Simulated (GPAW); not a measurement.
# B2W: what the settings do to the optical spectrum

How far do the settings move the optical read-outs of B2W?

Main program and level: GPAW 26.7.0; DFT, PBE, plane-wave PAW (GPAW data sets), scalar-relativistic, RPA, optical limit.

## Step 1: The structure

It takes space group P6/mmm (No. 191, hexagonal). Conventional cell: a = 3.020 Å, b = 3.020 Å, c = 3.050 Å, α = 90.00°, β = 90.00°, γ = 120.00°. Nearest to W lie 12 B at 2.32 Å. Nearest to B lie 3 B at 1.74 Å and 6 W at 2.32 Å. Farther neighbours are not listed.

## Step 2: Ground state

First the ground state: is it a metal or has it a gap?

This step: DFT, PBE, plane-wave PAW (GPAW data sets), scalar-relativistic, ground state (GPAW 26.7.0).

File gs.py:

```python
from ase import Atoms
from ase.dft.bandgap import bandgap
from gpaw import GPAW, PW, FermiDirac

atoms = Atoms(['W', 'B', 'B'],
              cell=[[3.019999999983, 0.000000000000, 0.000000000000],
                    [-1.509999999992, 2.615396719414, 0.000000000000],
                    [0.000000000000, 0.000000000000, 3.050000000000]],
              scaled_positions=[[0.000000000000, 0.000000000000, 0.000000000000],
                                [0.666666666667, 0.333333333333, 0.500000000000],
                                [0.333333333333, 0.666666666667, 0.500000000000]],
              pbc=[True, True, True])
atoms.calc = GPAW(mode=PW(400), xc='PBE', kpts={'size': (9, 9, 7), 'gamma': True},
                  occupations=FermiDirac(0.05), maxiter=150, txt='gs.txt')
print('energy (eV)', atoms.get_potential_energy())
print('Fermi level (eV)', atoms.calc.get_fermi_level())
print('valence electrons', atoms.calc.get_number_of_electrons())
print('gap (eV)', bandgap(atoms.calc, output=None)[0])
print('direct gap (eV)', bandgap(atoms.calc, direct=True, output=None)[0])
atoms.calc.write('gs.gpw')
```

The run is started by

```
$ OMP_NUM_THREADS=1 python gs.py
```

Numbers of over 12 decimals in the logs are rounded to 6 here.

Log:

```text
__  _  _
 | _ |_)|_||  |
 |__||  | ||/\| - 26.7.0

Versions:
  Python: 3.12.14
  ASE:    3.29.0
  Numpy:  2.5.5
  Scipy:  1.18.1
  Libxc:  7.0.0

Input parameters:
  mode=PW(ecut=400.0),
  kpts=MonkhorstPack(size=(9, 9, 7), gamma=True),
  maxiter=150,
  occupations=Occupations(name='fermi-dirac', width=0.05, fixmagmom=False),
  xc=XC(name='PBE')

Diagonalizing LCAO Hamiltonian
Converting LCAO to pw mode

         B
[...]
| band index |      eig [eV] | occ [0-2] |
|          0 |       -57.760 |     2.000 |
|          1 |       -22.381 |     2.000 |
|          2 |       -22.104 |     2.000 |
[...]
|         14 |        20.656 |     0.000 |
|         15 |        20.886 |     0.000 |

No gap
No difference between direct/indirect transitions

--- standard output ---
energy (eV) -24.860524
Fermi level (eV) 17.235627
valence electrons 20.0
gap (eV) 0.0
direct gap (eV) 0.0
[key lines of the parts left out:]
Converged in 8 steps
Free energy:     -24.864829
dipole moment: (-5.593713, -9.688595, -11.298559)  # |e|*Ang
```

The job ended after 6.1 s (1 thread of Intel Xeon Platinum 8488C (Sapphire Rapids), shared host; peak memory 0.13 GiB).

This step gave:

| Quantity | Value |
| --- | --- |
| energy | -24.86 eV |
| Fermi energy | 17.24 eV |
| electrons | 20 |

There are states at the Fermi level within the smearing, so the occupations stay smeared and the carriers get a Drude term.

## Step 3: Bands for the response

At the fixed density, many empty bands are solved on the mesh of the response, since the spectrum sums over them.

This step: DFT, PBE, plane-wave PAW (GPAW data sets), scalar-relativistic, bands at fixed density (GPAW 26.7.0).

File nscf.py:

```python
from ase.dft.bandgap import bandgap
from gpaw import GPAW, FermiDirac

calc = GPAW('gs.gpw').fixed_density(kpts={'size': (18, 18, 18), 'gamma': True}, nbands=31, convergence={'bands': 25},
                                    occupations=FermiDirac(0.05), txt='nscf.txt')
print('gap (eV)', bandgap(calc, output=None)[0])
print('direct gap (eV)', bandgap(calc, direct=True, output=None)[0])
print('top band over the Fermi level (eV)', min(calc.get_eigenvalues(kpt=k)[24] for k in range(len(calc.get_ibz_k_points()))) - calc.get_fermi_level())
calc.write('full.gpw', mode='all')
```

The run is started by

```
$ OMP_NUM_THREADS=1 python nscf.py
```

Log:

```text
Diagonalizing LCAO Hamiltonian
Converting LCAO to pw mode
convergence criteria:
- Maximum integral of absolute [eigenst]ate change: 4e-08 eV^2 / valence electron
maximum number of iterations: 150

SCF iterations
|iter     |      energy | eigst |  dens |
|iter:   1||             | +2.19 |       |
|iter:   2||             | +0.25 |       |
|iter:   3||             | -1.69 |       |
|iter:   4||             | -3.38 |       |
|iter:   5||             | -5.19 |       |
|iter:   6||             | -6.84 |       |
|iter:   7||             | -7.89c|       |
SCF steps: 7
  __  _  _
 | _ |_)|_||  |
 |__||  | ||/\| - 26.7.0

Versions:
  Python: 3.12.14
  ASE:    3.29.0
  Numpy:  2.5.5
  Scipy:  1.18.1
  Libxc:  7.0.0

Input parameters:
  mode=PW(ecut=400.0),
  convergence={'bands': 25},
  gpts=array([14, 14, 15]),
  kpts=MonkhorstPack(size=(18, 18, 18), gamma=True),
  maxiter=150,
  nbands=31,
  occupations=Occupations(name='fermi-dirac', width=0.05, fixmagmom=False),
  parallel={},
  xc=XC(name='PBE')

--- standard output ---
gap (eV) 0.0
direct gap (eV) 0.0
top band over the Fermi level (eV) 24.941572
```

Wall time 46 s (1 thread); peak memory 0.26 GiB.

## Step 4: Dielectric function, RPA

Transitions between filled and empty bands, summed over the zone, give the optical response, so mesh, band count and broadening shape it.

The induced potential is part of this response.

This step: DFT, PBE, plane-wave PAW (GPAW data sets), scalar-relativistic, RPA, optical limit (GPAW 26.7.0).

File df.py:

```python
from gpaw.response.df import DielectricFunction

df = DielectricFunction('full.gpw', frequencies={'type': 'nonlinear', 'domega0': 0.03, 'omega2': 8},
                        ecut=50,
                        eta=0.05,
                        nbands=25,
                        rate=0.05,
                        txt='df.txt')
for direction in ['x', 'z']:
    df.get_dielectric_function(xc='RPA', direction=direction, filename=f'df_{direction}.csv')
```

The run is started by

```
$ OMP_NUM_THREADS=1 python df.py
```

Log:

```text
Using integrator: PointIntegrator
NonLinearFrequencyDescriptor(from 0.000 to 106.549 eV, 546 points)
Nonperiodic BCs:  [False False False]
Using integrator: PointIntegrator
NonLinearFrequencyDescriptor(from 0.000 to 106.549 eV, 546 points)
Nonperiodic BCs:  [False False False]
Using integrator: PointIntegrator

Calculating chi0 body with:
    Ground state adapter containing:
    Number of spins: 1
    Number of kpoints: 5832
    Number of irreducible kpoints: 370
    Number of completely occupied states: 9
    Number of partially occupied states: 13

[...]
Integral kind: spectral function wings

Calculating drude chi0 with:
    Number of frequency points:546
    Plasma frequency decay rate: 0.05 eV

    Ground state adapter containing:
    Number of spins: 1
    Number of kpoints: 5832
    Number of irreducible kpoints: 370
    Number of completely occupied states: 9
    Number of partially occupied states: 13

Symmetries of q_c:
    Direct symmetries (Uq -> q): 24
    Indirect symmetries (TUq -> q): 0
In total 24 allowed symmetries.

370 groups of equivalent kpoints. 93.655693% reduction.

Integral kind: intraband
Plasma frequency:
[[ 7.74-0.j  0.  -0.j  0.  +0.j]
 [ 0.  -0.j  7.74-0.j  0.  +0.j]
 [ 0.  +0.j  0.  +0.j 10.12+0.j]]
```

The job ended after 14 s (1 thread; peak memory 0.24 GiB).

The Im ε has structure finer than the step of the table below, so its rows give means over 0.5 eV, whole bins alone (the curve runs from 0.305 to 24.8 eV). Peaks (eV: height): E ∥ x 0.75: 125; E ∥ z 1.38: 53.2, 1.84: 45.4, 2.24: 30.9.

Sum at mesh points, not converged in k. Table of Im ε by photon energy; means over each step:

```
photon energy (eV)  E ∥ x  E ∥ z
               1.0   55.5   49.4
               1.5   35.1   40.1
               2.0   24.7   32.4
               2.5   16.5   22.6
               3.0   9.76   12.9
               3.5   8.86   8.70
               4.0   4.36   4.62
               4.5   3.63   5.18
               5.0   3.10   4.18
               5.5   3.21   5.23
               6.0   5.00   6.04
               6.5   7.65   6.34
               7.0   8.96   7.66
               7.5   10.1   6.37
               8.0   10.0   7.34
               8.5   9.00   6.56
               9.0   11.0   7.43
               9.5   9.01   6.72
              10.0   8.48   5.90
              10.5   8.66   5.73
              11.0   7.03   6.20
              11.5   6.57   7.65
              12.0   5.11   6.46
              12.5   4.47   6.42
              13.0   3.81   4.46
              13.5   3.17   2.78
              14.0   2.87   2.64
              14.5   2.51   2.44
              15.0   2.02   1.98
              15.5   2.14   1.62
              16.0   1.84   1.39
              16.5   1.44   1.18
              17.0   1.29   1.24
              17.5   1.14  0.995
              18.0  0.877  0.919
              18.5   1.00   1.01
              19.0  0.748  0.669
              19.5  0.831  0.738
              20.0  0.776  0.756
              20.5  0.739  0.608
              21.0  0.625  0.607
              21.5  0.562  0.634
              22.0  0.496  0.590
              22.5  0.400  0.451
              23.0  0.454  0.491
              23.5  0.450  0.500
              24.0  0.421  0.491
              24.5  0.381  0.445
```

## Step 5: Broadening, 0.3 eV

Only the lines' width or shape changes, not the transitions.

File df.py:

```python
from gpaw.response.df import DielectricFunction

df = DielectricFunction('full.gpw', frequencies={'type': 'nonlinear', 'domega0': 0.03, 'omega2': 8},
                        ecut=50,
                        eta=0.3,
                        nbands=25,
                        rate=0.05,
                        txt='df.txt')
for direction in ['x']:
    df.get_dielectric_function(xc='RPA', direction=direction, filename=f'df_{direction}.csv')
```

The run is started by

```
$ OMP_NUM_THREADS=1 python df.py
```

Log:

```text
Using integrator: PointIntegrator
NonLinearFrequencyDescriptor(from 0.000 to 106.549 eV, 546 points)
Nonperiodic BCs:  [False False False]
Using integrator: PointIntegrator
NonLinearFrequencyDescriptor(from 0.000 to 106.549 eV, 546 points)
Nonperiodic BCs:  [False False False]
Using integrator: PointIntegrator

Calculating chi0 body with:
    Ground state adapter containing:
    Number of spins: 1
    Number of kpoints: 5832
    Number of irreducible kpoints: 370
    Number of completely occupied states: 9
    Number of partially occupied states: 13

[...]
Integral kind: spectral function wings

Calculating drude chi0 with:
    Number of frequency points:546
    Plasma frequency decay rate: 0.05 eV

    Ground state adapter containing:
    Number of spins: 1
    Number of kpoints: 5832
    Number of irreducible kpoints: 370
    Number of completely occupied states: 9
    Number of partially occupied states: 13

Symmetries of q_c:
    Direct symmetries (Uq -> q): 24
    Indirect symmetries (TUq -> q): 0
In total 24 allowed symmetries.

370 groups of equivalent kpoints. 93.655693% reduction.

Integral kind: intraband
Plasma frequency:
[[ 7.74-0.j  0.  -0.j  0.  +0.j]
 [ 0.  -0.j  7.74-0.j  0.  +0.j]
 [ 0.  +0.j  0.  +0.j 10.12+0.j]]
```

Wall time 13 s (1 thread); peak memory 0.25 GiB.

The Im ε has structure finer than the step of the table below, so its rows give means over 1 eV, whole bins alone (the curve runs from 0.305 to 24.8 eV). Peaks (eV: height): base run 0.7: 125; broadening, 0.3 eV 9.1: 9.82.

The runs together. Table of Im ε by photon energy; means over each step:

```
photon energy (eV)  base run  broadening, 0.3 eV
                 1      65.1                52.6
                 2      25.2                23.3
                 3      10.8                11.5
                 4      4.88                5.91
                 5      3.30                4.07
                 6      5.34                5.56
                 7      8.76                8.34
                 8      9.74                9.25
                 9      10.3                9.44
                10      8.47                8.27
                11      7.35                7.04
                12      5.25                5.26
                13      3.85                3.89
                14      2.82                2.93
                15      2.17                2.28
                16      1.81                1.85
                17      1.29                1.37
                18     0.940                1.05
                19     0.841               0.900
                20     0.798               0.814
                21     0.638               0.674
                22     0.482               0.533
                23     0.443               0.475
                24     0.414               0.439
```

[end of part 1 of 2]

[Machine, clock and banner lines and Python warnings are left out of the logs.]

[Logs are printed without paths, hosts, clocks, repeated set-up lines and the standing remarks that a program may print on its own settings, such as how far it seeks lower states.]

[Hosts, paths, dates, database ids (printed as entryN), source tags and the programs' standing remarks are cut or masked in the printed files.]
